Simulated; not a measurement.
# What other settings do to the phonons of GdO (F-43m), part 2 of 2

Which inputs matter for the phonons of GdO (F-43m), and which break the run?

DFT PBE, scalar-relativistic, plane waves, norm-conserving pseudopotentials, 4f in core.

So far, highest frequency on the path or at a solved wavevector (cm⁻¹): step 3 (response at finite wavevector) 357.

**5. Test: a typed displacement of 0.01 Å**

The change under test: a typed displacement of 0.01 Å. A short step drowns in force noise and a long one picks up anharmonic terms. Against the base run the input also has finite displacements, to which this key belongs, in place of linear response, in a 2×2×2 supercell.

Contents of input.yaml:

```yaml
crystal:
  lattice:
    - [0.0, 2.6714945918, 2.6714945918]
    - [2.6714945918, 0.0, 2.6714945918]
    - [2.6714945918, 2.6714945918, 0.0]
  atoms:
    - { symbol: Gd, position: [0.0, 0.0, 0.0] }
    - { symbol: O, position: [0.25, 0.25, 0.25] }
kpoints:
  mp_grid: { grid: [16, 16, 16] }
hamiltonian:
  xc: pbe
  pseudopotentials:
    kind: nc
    paw: { Gd: "pseudopotentials/pbe/nc/lanthanide_3plus/Gd.nc.paw" }
scf:
  occupations: { method: methfessel_paxton, width: 0.2 }
output:
  eigenvalues: true
phonons:
  method: fd
  supercell: [2, 2, 2]
  temperatures: { t_max: 1000, t_step: 50 }
  qpath:
    path:
      - [[0.0, 0.0, 0.0], [-0.5, -0.5, 0.0], [-0.375, -0.375, 0.25]]
      - [[-0.375, 0.0, 0.375], [0.0, 0.0, 0.0], [0.0, 0.0, 0.5], [-0.5, -0.25, 0.25], [-0.5, -0.5, 0.0]]
    npoints: 10
  amplitude: 0.01
```

Run with:

```
$ dft run input.yaml --threads 8 --pin off --max-ram 14336MiB --backend cpu --events-out ev --progress --plain --runs-dir out
```

Numbers of over 12 decimals in the logs are rounded to 6 here.

The log of the run:

```text
[...]
Crystal: 16 atoms, lattice volume = 305.058 Å³
Basis set: ecut = 1240 eV, 30395 PW (Γ), exchange–correlation on 180×180×180 points (8 copies of the dense FFT grid, shifted against one another)
Bands: 88, of which v1, the nominal top of the filled ones, is band 68 counted from 1 (67 counted from 0)
Symmetry: 192 space group operations
k-points: 29 of 512 (time reversal used)
[...]
SCF iter   1: F=—  HF=-12792.751122 eV  |F-HF|=—  |Δ(HF+E_count)|=         —  Δρ=2.04e-7  dr2=6.45e-11  ethr=7.35e-12  ⟨swp⟩=3.3  Hψ=6569  notcnv=0
[...]
SCF iter   2: F=-12792.751122 eV  HF=-12792.751122 eV  |F-HF|=7.46e-11  |Δ(HF+E_count)|=  1.20e-10  S|Δr|=    0.00e0  Δρ=1.22e-7  dr2=2.32e-11  ethr=1.00e-12  ⟨swp⟩=4.4  Hψ=7284  notcnv=0
SCF 1 converged in 2 iterations: F = -12792.751122 eV  dr2 = 2.32e-11
[...]
Symmetry: 4 space group operations
k-points: 95 of 512 (time reversal used)
iter 1 solved again at ethr=3.29e-6 eV; its pass at ethr=3.10e-3 eV (dr2=4.48e-3 eV) is discarded
[...]
SCF iter  12: F=-12792.750817 eV  HF=-12792.750817 eV  |F-HF|=1.64e-11  |Δ(HF+E_count)|=  1.82e-11  S|Δr|=    0.00e0  Δρ=9.04e-8  dr2=2.47e-11  ethr=1.00e-12  ⟨swp⟩=5.5  Hψ=29048  notcnv=0
SCF 2 converged in 12 iterations: F = -12792.750817 eV  dr2 = 2.47e-11
[...]
SCF iter  10: F=-12792.750918 eV  HF=-12792.750918 eV  |F-HF|=2.91e-11  |Δ(HF+E_count)|=  2.00e-11  S|Δr|=    0.00e0  Δρ=1.19e-7  dr2=8.81e-11  ethr=1.00e-12  ⟨swp⟩=5.6  Hψ=39493  notcnv=0
SCF 3 converged in 10 iterations: F = -12792.750918 eV  dr2 = 8.81e-11
SCF converged after 2 iterations
[...]
Free energy (F): -12792.751122 eV
[...]
Internal energy: -12792.765437 eV  (E = F + TS)
E sigma→0 (E₀):  -12792.754701 eV
Entropy (-TS):   0.014315 eV (0.895 meV/atom)
Fermi energy:    11.297978 eV
[...]
--- Band table (eV; the first three rows and the last of 29) ---
  k-point 0: bands = [... 64 lower, 9.3171, 10.8984, 10.8984, 10.8984, 11.8048, 11.8048, 11.8048, 11.8048, ... 16 higher]
  k-point 1: bands = [... 64 lower, 9.4726, 10.9005, 10.9005, 10.9005, 11.7722, 11.7722, 11.7722, 11.8011, ... 16 higher]
  k-point 2: bands = [... 64 lower, 9.8912, 10.9336, 10.9336, 10.9336, 11.6699, 11.6699, 11.6699, 11.7343, ... 16 higher]
  k-point 28: bands = [... 64 lower, 11.0951, 11.0951, 11.0951, 11.0951, 11.6700, 11.6700, 11.6700, 11.6700, ... 16 higher]
--- Phonons: 2 displaced members + reference (amplitude 0.01 Å, Σ member SCF iterations 22) ---
  symmetry images taken by strict's conditions (phonons.symmetry_images: auto; settled by no image being taken that strict refuses)
  ASR residual: 3.485e-4 → 0.000e0 eV/Å²; symmetrization residual: 1.344e-4 eV/Å²
  largest component of a force at the reference: 7.0e-17 eV/Å
  ASR residual per site (eV/Å²): 3.48e-4 6.14e-5
  Γ frequencies (cm⁻¹): 0.00 0.00 0.00 217.43 217.43 217.43
[...]
zero-point energy: 0.065940 eV/cell   skipped modes (ω ≤ 0): 3   left out of the sums: 6.25e-5 of the cell's modes: C_V's classical limit lies that fraction below 3 k_B per atom; for a crystal, a wire or a layer, F and S can be off by more, and a phonons.interpolated_qmesh denser along its periods is the remedy for the sampling
```

Wall time 3.7 min (8 threads of Intel Xeon Platinum 8375C at 2.90GHz (Ice Lake), shared host); peak memory 9.9 GiB; 29 min of CPU time.

Numbers from this step:

```yaml
atoms_in_the_supercell: 16
sum_rule_residual_before_enforcement: 3.48e-4 eV/Å²
lowest_frequency_on_the_path: 0 cm⁻¹
highest_frequency_on_the_path_or_at_a_solved_wavevector: 331.3 cm⁻¹
mean_frequency: 177.3 cm⁻¹
debye_temperature_second_moment: 371 K
logarithmic_mean_frequency: 150.1 cm⁻¹
zero_point_energy_per_atom: 32.97 meV
heat_capacity_at_300_k: 23.17 J/(mol atoms K)
vibrational_entropy_at_300_k: 34.07 J/(mol atoms K)
```

Patterns of degenerate modes are one choice out of their space. Modes at Γ, with each element's share of the kinetic energy:

| mode | frequency (cm⁻¹) | symmetry | Gd % | O % |
| --- | --- | --- | --- | --- |
| 1 | 0.0 | acoustic | 91 | 9 |
| 2 | 0.0 | acoustic | 91 | 9 |
| 3 | 0.0 | acoustic | 91 | 9 |
| 4 | 217.4 | T2 | 9 | 91 |
| 5 | 217.4 | T2 | 9 | 91 |
| 6 | 217.4 | T2 | 9 | 91 |

With finite displacements and a typed displacement of 0.01 Å in place of linear response, the modes at Γ move by less than 0.1 cm⁻¹.

**6. Test: shifted k mesh**

The change under test: shifted k mesh. A shifted mesh samples other points and can lower the symmetry. Against the base run the input also has a 2×2×2 q mesh.

Changes to input.yaml since step 5:

```diff
@@ -9,3 +9,3 @@
 kpoints:
-  mp_grid: { grid: [16, 16, 16] }
+  mp_grid: { grid: [16, 16, 16], shift: [0.5, 0.5, 0.5] }
 hamiltonian:
@@ -20,4 +20,4 @@
 phonons:
-  method: fd
-  supercell: [2, 2, 2]
+  method: dfpt
+  qmesh: [2, 2, 2]
   temperatures: { t_max: 1000, t_step: 50 }
@@ -28,2 +28 @@
     npoints: 10
-  amplitude: 0.01
```

The log of the run:

```text
Warning: crystal.symmetry: narrowed to the stabiliser of the k-point mesh — unitary ops 24 → 6; excluded 18 operations that carry a point of the 16×16×16 mesh (shift [0.5, 0.5, 0.5]) off the mesh (the run samples exactly the mesh kpoints.mp_grid names, as under crystal.symmetry.detect: false, and its converged state has the mesh's symmetry, not the crystal's; ε∞, the Born charges and the force constants of a linear response (`dielectric:` by the response, `phonons.method: dfpt`) are averaged over those of the crystal's operations that the state keeps within a tolerance, where `mesh_tensors`, `unaveraged_element` or `gamma_mean_max_change_ev_ang2` stands beside them; [rest of the remark cut]
[...]
Crystal: 2 atoms, lattice volume = 38.132 Å³
Basis set: ecut = 1240 eV, 3767 PW (Γ), exchange–correlation on 90×90×90 points (8 copies of the dense FFT grid, shifted against one another)
Bands: 13, of which v1, the nominal top of the filled ones, is band 9 counted from 1 (8 counted from 0)
Symmetry: 6 space group operations
k-points: 408 of 4096 (time reversal used)
[...]
SCF iter   1: F=—  HF=-1599.441637 eV  |F-HF|=—  |Δ(HF+E_count)|=         —  Δρ=6.73e-2  dr2=1.44e0  ethr=3.10e-3  ⟨swp⟩=6.8  Hψ=40439  notcnv=0
[...]
SCF iter  11: F=-1599.094107 eV  HF=-1599.094107 eV  |F-HF|=4.55e-13  |Δ(HF+E_count)|=  2.48e-11  S|Δr|=    0.00e0  Δρ=4.63e-8  dr2=3.22e-13  ethr=1.00e-12  ⟨swp⟩=8.6  Hψ=32255  notcnv=0
SCF 1 converged in 11 iterations: F = -1599.094107 eV  dr2 = 3.22e-13
[...]
SCF converged after 11 iterations
[...]
Free energy (F): -1599.094107 eV
[...]
Internal energy: -1599.096485 eV  (E = F + TS)
E sigma→0 (E₀):  -1599.094701 eV
Entropy (-TS):   0.002378 eV (1.189 meV/atom)
Fermi energy:    11.297914 eV
[...]
--- Band table (eV; the first three rows and the last of 408) ---
  k-point 0: bands = [... 5 lower, 5.3287, 5.3416, 5.3416, 9.3568, 14.1167, 14.1167, 16.1001, 16.1522]
  k-point 1: bands = [... 5 lower, 5.2864, 5.3605, 5.3787, 9.5597, 13.9372, 14.0826, 16.0173, 16.2046]
  k-point 2: bands = [... 5 lower, 5.2308, 5.4136, 5.4432, 10.0084, 13.7133, 13.9377, 15.7626, 16.4236]
  k-point 407: bands = [... 5 lower, 5.7106, 5.7860, 5.7906, 11.7700, 13.7292, 13.9457, 14.8092, 16.3712]
[...]
ASR residual: 3.778e-5 → 0.000e0 eV/Å²; symmetrization residual: 3.811e-7 eV/Å²
  The mean over the crystal's operations that its state keeps, some of which do not keep the k mesh, moved the zone centre's force constants by up to 3.583e-3 eV/Å²
  ASR residual per site (eV/Å²): 3.78e-5 8.88e-6
  Γ frequencies (cm⁻¹): 0.00 0.00 0.00 218.84 218.84 218.84
--- Phonons (arbitrary-q DFPT): 4 irreducible q on the 2×2×2 mesh ---
[...]
interpolated dispersion: 62 rows × 6 modes
[...]
```

Wall time 4.9 min (8 threads); peak memory 8.2 GiB.

This step gave:

| Property | Result |
| --- | --- |
| sum-rule residual before enforcement | 3.78e-5 eV/Å² |
| highest frequency on the path or at a solved wavevector | 331.8 cm⁻¹ |
| mean frequency | 177.6 cm⁻¹ |
| Debye temperature (second moment) | 372 K |
| logarithmic mean frequency | 150.4 cm⁻¹ |
| highest optical mode at the zone centre (no LO-TO term) | 218.8 cm⁻¹ |
| lowest optical zone-centre mode | 218.8 cm⁻¹ |
| lowest mode on the q mesh (acoustic modes at Γ apart) | 67.3 cm⁻¹ |
| zero-point energy per atom | 33.03 meV |
| heat capacity at 300 K | 23.16 J/(mol atoms K) |
| vibrational entropy at 300 K | 34.02 J/(mol atoms K) |
| edges of the widest gap between branches, on path and mesh | 134.1, 218.8 cm⁻¹ |

Frequencies (cm⁻¹) solved at each irreducible wavevector; negative means imaginary. Frequencies by wavevector, by row:

| q in reciprocal lattice units | star | mode 1 | mode 2 | mode 3 | mode 4 | mode 5 | mode 6 |
| --- | --- | --- | --- | --- | --- | --- | --- |
| 0 0 0 | 1 | 0 | 0 | 0 | 218.8 | 218.8 | 218.8 |
| 0 0 -0.5 | 3 | 67.3 | 67.3 | 83 | 248.8 | 248.8 | 269 |
| 0 -0.5 -0.5 | 3 | 99.3 | 99.3 | 134.1 | 285.6 | 285.6 | 331.8 |
| -0.5 -0.5 -0.5 | 1 | 67.3 | 67.3 | 83 | 248.8 | 248.8 | 269 |

Patterns of degenerate modes are one choice out of their space. The modes at Γ (shares of kinetic energy by element, %):

| mode | frequency (cm⁻¹) | symmetry | Gd % | O % |
| --- | --- | --- | --- | --- |
| 1 | 0.0 | acoustic | 91 | 9 |
| 2 | 0.0 | acoustic | 91 | 9 |
| 3 | 0.0 | acoustic | 91 | 9 |
| 4 | 218.8 | T2 | 9 | 91 |
| 5 | 218.8 | T2 | 9 | 91 |
| 6 | 218.8 | T2 | 9 | 91 |

With shifted k mesh the modes at Γ move by up to 1.4 cm⁻¹.

**7. Outcome**

```
highest optical mode at the zone centre (no LO-TO term), base                           : 217 cm⁻¹
lowest optical zone-centre mode, base                                                   : 217 cm⁻¹
highest optical mode at the zone centre (no LO-TO term), a typed displacement of 0.01 Å : 217 cm⁻¹
lowest optical zone-centre mode, a typed displacement of 0.01 Å                         : 217 cm⁻¹
highest optical mode at the zone centre (no LO-TO term), shifted k mesh                 : 219 cm⁻¹
lowest optical zone-centre mode, shifted k mesh                                         : 219 cm⁻¹
```

Of the tests that ran, the largest move (1.4 cm⁻¹) comes with shifted k mesh. With finite displacements in the unit cell alone the run was refused at the start: finite displacements without a supercell. With finite displacements and a typed displacement of 0.01 Å in place of linear response, the modes at Γ move by less than 0.1 cm⁻¹. With shifted k mesh the modes at Γ move by up to 1.4 cm⁻¹. The base run itself has imaginary modes: it ran to its end, but the structure is not a minimum. With no gap, or one that is small against the smearing, the frequencies hang on the k mesh and the smearing, most of all near Kohn anomalies. The phonon runs are without spin polarisation, although the cell has an odd electron count. The 4f electrons are frozen in the core as for a trivalent ion. Spin-orbit coupling is left out, which can matter for the heavy elements here. A phonon run warned that its eigensolver left some bands unconverged in a pass. These are harmonic frequencies at zero temperature: anharmonic shifts, linewidths and thermal expansion are left out.

[Logs are printed without paths, hosts, clocks, repeated set-up lines and the standing remarks that a program may print on its own settings, such as how far it seeks lower states.]

[Hosts, paths, dates, database ids (printed as entryN), source tags and the programs' standing remarks are cut or masked in the printed files.]
